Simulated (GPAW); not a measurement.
**How the k mesh moves the magnetism of MnSe**

Aim: see how far moments and order energies of MnSe move with the k mesh, and what each rung costs.

Program: GPAW 26.7.0. Level of theory: RPBE; plane waves with GPAW's PAW setups, scalar-relativistic. Results are calculated unless marked as measured.

This is a report of a sequence of runs, with most program output left out.

## 1. The starting structure

The structure is hexagonal, space group P6_3/mmc (No. 194). The conventional cell has a = 3.859 Å, b = 3.859 Å, c = 5.972 Å, α = 90.00°, β = 90.00°, γ = 120.00°. Nearest to Mn lie 6 Se at 2.68 Å and 2 Mn at 2.99 Å. Se has 6 Mn at 2.68 Å nearest. Farther neighbours and most contacts between anions are not listed.

The cell comes from a database of computed structures and need not be the stable phase.

## 2. Rung 1 (mesh 2×2×1), start ferro ++

The ladder starts at a coarse mesh; cost grows with the number of points.

Input file order1.py:

```python
import json
import numpy as np
from ase import Atoms
from ase.parallel import paropen, parprint
from gpaw import GPAW

atoms = Atoms(['Mn', 'Mn', 'Se', 'Se'],
    cell=[[3.8593698, 0.0, 0.0],
         [-1.9296849, 3.34231229, 0.0],
         [0.0, 0.0, 5.972411]],
    scaled_positions=[[0.0, 0.0, 0.0],
         [0.0, 0.0, 0.5],
         [0.66666667, 0.33333333, 0.25],
         [0.33333333, 0.66666667, 0.75]],
    pbc=True,
    magmoms=[4.5, 4.5, 0.0, 0.0])
atoms.calc = GPAW(mode={'name': 'pw', 'ecut': 550},
    xc='RPBE',
    kpts={'size': (2, 2, 1), 'gamma': True},
    occupations={'name': 'fermi-dirac', 'width': 0.02},
    convergence={'density': 1e-05, 'energy': 1e-05},
    maxiter=200,
    txt='order1.txt')
e = atoms.get_potential_energy(force_consistent=True)
res = {'free_energy': e, 'energy_sigma0': atoms.get_potential_energy(), 'fermi_energy': atoms.calc.get_fermi_level()}
res['moments'] = atoms.get_magnetic_moments().tolist()
res['total'] = atoms.get_magnetic_moment()
parprint('site moments (muB):', np.round(res['moments'], 3))
parprint(f"total moment: {res['total']:.3f} muB")
parprint(f'free energy: {e:.6f} eV')
atoms.calc.write('order1.gpw')
with paropen('results.json', 'w') as f:
    json.dump(res, f)
```

Started as:

```bash
OMP_NUM_THREADS=1 python3 order1.py > order1.log
```

Wall time 10 s (1 MPI rank of Arm Neoverse V2, shared host); peak memory 0.18 GiB.

Spin moment in the augmentation sphere by atom:

```
atom  spin moment in the augmentation sphere (μB)
 Mn1                                         3.67
 Mn2                                         3.67
 Se3                                        -0.09
 Se4                                        -0.09
```

This step gave:

* magnetization: 7.500 μB
* final state: ferromagnetic

After 12 cycles the largest moment stands at 3.67 μB.

## 3. Rung 1 (mesh 2×1×1), start antiferro q=(0,1/2,0) +-+-

The second start gives the energy difference between the two end states, the quantity that is followed up the ladder. Its q is in fractions of the reciprocal vectors of the first run's cell.

Input file order2.py:

```python
import json
import numpy as np
from ase import Atoms
from ase.parallel import paropen, parprint
from gpaw import GPAW

atoms = Atoms(['Mn', 'Mn', 'Mn', 'Mn', 'Se', 'Se', 'Se', 'Se'],
    cell=[[3.8593698, 0.0, 0.0],
         [-3.8593698, 6.68462458, 0.0],
         [0.0, 0.0, 5.972411]],
    scaled_positions=[[0.0, 0.0, 0.0],
         [0.0, 0.5, 0.0],
         [0.0, 0.0, 0.5],
         [0.0, 0.5, 0.5],
         [0.66666667, 0.16666666, 0.25],
         [0.66666667, 0.66666667, 0.25],
         [0.33333333, 0.33333334, 0.75],
         [0.33333333, 0.83333334, 0.75]],
    pbc=True,
    magmoms=[4.5, -4.5, 4.5, -4.5, 0.0, 0.0, 0.0, 0.0])
atoms.calc = GPAW(mode={'name': 'pw', 'ecut': 550},
    xc='RPBE',
    kpts={'size': (2, 1, 1), 'gamma': True},
    occupations={'name': 'fermi-dirac', 'width': 0.02},
    convergence={'density': 1e-05, 'energy': 1e-05},
    maxiter=200,
    txt='order2.txt')
e = atoms.get_potential_energy(force_consistent=True)
res = {'free_energy': e, 'energy_sigma0': atoms.get_potential_energy(), 'fermi_energy': atoms.calc.get_fermi_level()}
res['moments'] = atoms.get_magnetic_moments().tolist()
res['total'] = atoms.get_magnetic_moment()
parprint('site moments (muB):', np.round(res['moments'], 3))
parprint(f"total moment: {res['total']:.3f} muB")
parprint(f'free energy: {e:.6f} eV')
atoms.calc.write('order2.gpw')
with paropen('results.json', 'w') as f:
    json.dump(res, f)
```

Started as:

```bash
OMP_NUM_THREADS=1 python3 order2.py > order2.log
```

Run time: 38 s. Hardware: 1 MPI rank; peak memory 0.25 GiB.

Spin moment in the augmentation sphere by atom:

```
atom  spin moment in the augmentation sphere (μB)
 Mn1                                         3.45
 Mn2                                        -3.45
 Mn3                                         3.45
 Mn4                                        -3.45
 Se5                                        -0.02
 Se6                                         0.02
 Se7                                         0.02
 Se8                                        -0.02
```

This step gave:

* magnetization: 0 μB
* final state: antiferromagnetic

This start lies +103.7 meV a seeded atom from the first; its largest moment is 3.45 μB.

## 4. Rung 2 (mesh 4×4×2), start ferro ++

order1.py is the script of step 2 with these lines changed:

```diff
@@ -18,3 +18,3 @@
     xc='RPBE',
-    kpts={'size': (2, 2, 1), 'gamma': True},
+    kpts={'size': (4, 4, 2), 'gamma': True},
     occupations={'name': 'fermi-dirac', 'width': 0.02},
```

Started as:

```bash
OMP_NUM_THREADS=1 python3 order1.py > order1.log
```

The job ended after 26 s (1 MPI rank; peak memory 0.19 GiB).

This step gave:

| Quantity | Value |
| --- | --- |
| magnetization | 8.995 μB |
| final state | ferromagnetic |
| largest moment | 4.007 μB |

The largest moment moves by +0.34 μB from rung 1, at 2.6 times its CPU time.

## 5. Rung 2 (mesh 4×2×2), start antiferro q=(0,1/2,0) +-+-

order2.py is the script of step 3 with these lines changed:

```diff
@@ -22,3 +22,3 @@
     xc='RPBE',
-    kpts={'size': (2, 1, 1), 'gamma': True},
+    kpts={'size': (4, 2, 2), 'gamma': True},
     occupations={'name': 'fermi-dirac', 'width': 0.02},
```

Started as:

```bash
OMP_NUM_THREADS=1 python3 order2.py > order2.log
```

Run time: 2.3 min. Hardware: 1 MPI rank; peak memory 0.33 GiB.

Numbers from this step:

| Property | Result |
| --- | --- |
| magnetization | 0 μB |
| final state | antiferromagnetic |
| largest moment | 3.990 μB |

This start lies -72.5 meV a seeded atom from the first, a change of -176.2 meV since rung 1; its largest moment is 3.99 μB.

## 6. Rung 3 (mesh 4×4×2), start ferro ++

order1.py is that of step 4.

Started as:

```bash
OMP_NUM_THREADS=1 python3 order1.py > order1.log
```

Wall time 26 s (1 MPI rank); peak memory 0.19 GiB.

Numbers from this step:

```
magnetization  : 8.995 μB
final state    : ferromagnetic
largest moment : 4.007 μB
```

The largest moment is that of rung 2, at 1 times its CPU time.

## 7. Rung 3 (mesh 4×2×2), start antiferro q=(0,1/2,0) +-+-

order2.py is that of step 5.

Started as:

```bash
OMP_NUM_THREADS=1 python3 order2.py > order2.log
```

Elapsed: 2.3 min, on 1 MPI rank; peak memory 0.33 GiB.

Numbers from this step:

| Item | Value |
| --- | --- |
| magnetization | 0 μB |
| final state | antiferromagnetic |
| largest moment | 3.990 μB |

This start lies -72.5 meV a seeded atom from the first, a change of +0.0 meV since rung 2; its largest moment is 3.99 μB.

## 8. Rung 4 (mesh 6×6×6), start ferro ++

order1.py is the script of step 6 with these lines changed:

```diff
@@ -18,3 +18,3 @@
     xc='RPBE',
-    kpts={'size': (4, 4, 2), 'gamma': True},
+    kpts={'size': (6, 6, 6), 'gamma': True},
     occupations={'name': 'fermi-dirac', 'width': 0.02},
```

Started as:

```bash
OMP_NUM_THREADS=1 python3 order1.py > order1.log
```

Elapsed: 97 s, on 1 MPI rank; peak memory 0.27 GiB.

Numbers from this step:

```
magnetization  : 8.835 μB
final state    : ferromagnetic
largest moment : 3.963 μB
```

The largest moment moves by -0.04 μB from rung 3, at 3.7 times its CPU time.

## 9. Rung 4 (mesh 6×3×6), start antiferro q=(0,1/2,0) +-+-

order2.py is the script of step 7 with these lines changed:

```diff
@@ -22,3 +22,3 @@
     xc='RPBE',
-    kpts={'size': (4, 2, 2), 'gamma': True},
+    kpts={'size': (6, 3, 6), 'gamma': True},
     occupations={'name': 'fermi-dirac', 'width': 0.02},
```

Started as:

```bash
OMP_NUM_THREADS=1 python3 order2.py > order2.log
```

Wall time 10 min (1 MPI rank); peak memory 0.74 GiB.

This step gave:

```yaml
magnetization: 0 μB
final_state: antiferromagnetic
largest_moment: 4.005 μB
```

This start lies -86.6 meV a seeded atom from the first, a change of -14.1 meV since rung 3; its largest moment is 4.00 μB.

## 10. Rung 5 (mesh 8×8×8), start ferro ++

order1.py is the script of step 8 with these lines changed:

```diff
@@ -18,3 +18,3 @@
     xc='RPBE',
-    kpts={'size': (6, 6, 6), 'gamma': True},
+    kpts={'size': (8, 8, 8), 'gamma': True},
     occupations={'name': 'fermi-dirac', 'width': 0.02},
```

Started as:

```bash
OMP_NUM_THREADS=1 python3 order1.py > order1.log
```

Elapsed: 3.1 min, on 1 MPI rank; peak memory 0.36 GiB.

Read from the output:

| Property | Result |
| --- | --- |
| magnetization | 8.764 μB |
| final state | ferromagnetic |
| largest moment | 3.942 μB |

The largest moment moves by -0.02 μB from rung 4, at 1.9 times its CPU time.

## 11. Rung 5 (mesh 8×4×8), start antiferro q=(0,1/2,0) +-+-

order2.py is the script of step 9 with these lines changed:

```diff
@@ -22,3 +22,3 @@
     xc='RPBE',
-    kpts={'size': (6, 3, 6), 'gamma': True},
+    kpts={'size': (8, 4, 8), 'gamma': True},
     occupations={'name': 'fermi-dirac', 'width': 0.02},
```

Started as:

```bash
OMP_NUM_THREADS=1 python3 order2.py > order2.log
```

Wall time 24 min (1 MPI rank); peak memory 1.4 GiB.

Numbers from this step:

- magnetization: 0 μB
- final state: antiferromagnetic
- largest moment: 4.001 μB

This start lies -90.2 meV a seeded atom from the first, a change of -3.6 meV since rung 4; its largest moment is 4.00 μB.

## 12. The rungs together

Ladder, by row:

```
rung   mesh  state from the first start  state from the second start  second less first (meV a seeded atom)  moment, first (μB)  moment, second (μB)  CPU time (s)
   1  2x2x1               ferromagnetic            antiferromagnetic                                  103.7               3.666                3.452         47.69
   2  4x4x2               ferromagnetic            antiferromagnetic                                 -72.51               4.007                 3.99         163.4
   3  4x4x2               ferromagnetic            antiferromagnetic                                 -72.51               4.007                 3.99         163.5
   4  6x6x6               ferromagnetic            antiferromagnetic                                 -86.62               3.963                4.005         705.6
   5  8x8x8               ferromagnetic            antiferromagnetic                                 -90.22               3.942                4.001          1620
```

## 13. Results

```yaml
range_of_the_moment_in_the_table_second_start: 3.45 to 4.00 μB
range_of_cpu_time: 48 s to 27 min
range_of_the_energy_difference: -90.2 to 104 meV a seeded atom
first_rung_from_which_all_stay_within_4p5_mev_of_the_last: 4
```

**Reading.** From rung 4 on the result stays within 3.6 meV of the last rung, inside the margin of 4.5 meV set for it, at 44 % of the last rung's cost. The sign of the difference changes along the ladder, so the order that comes out lowest hangs on the rung. Rungs 2 and 3 have the same input, so their agreement tests nothing.

[Logs and program files are shortened in this print: banners, set-up blocks, solver, clock and traceback lines can be left out without a mark of their own.]

[Logs are printed without paths, hosts, clocks, repeated set-up lines and the standing remarks that a program may print on its own settings, such as how far it seeks lower states.]

[Hosts, paths, dates, database ids (printed as entryN), source tags and the programs' standing remarks are cut or masked in the printed files.]

[Where a cell is said to come from a database of computed structures, the database is the Materials Project.]
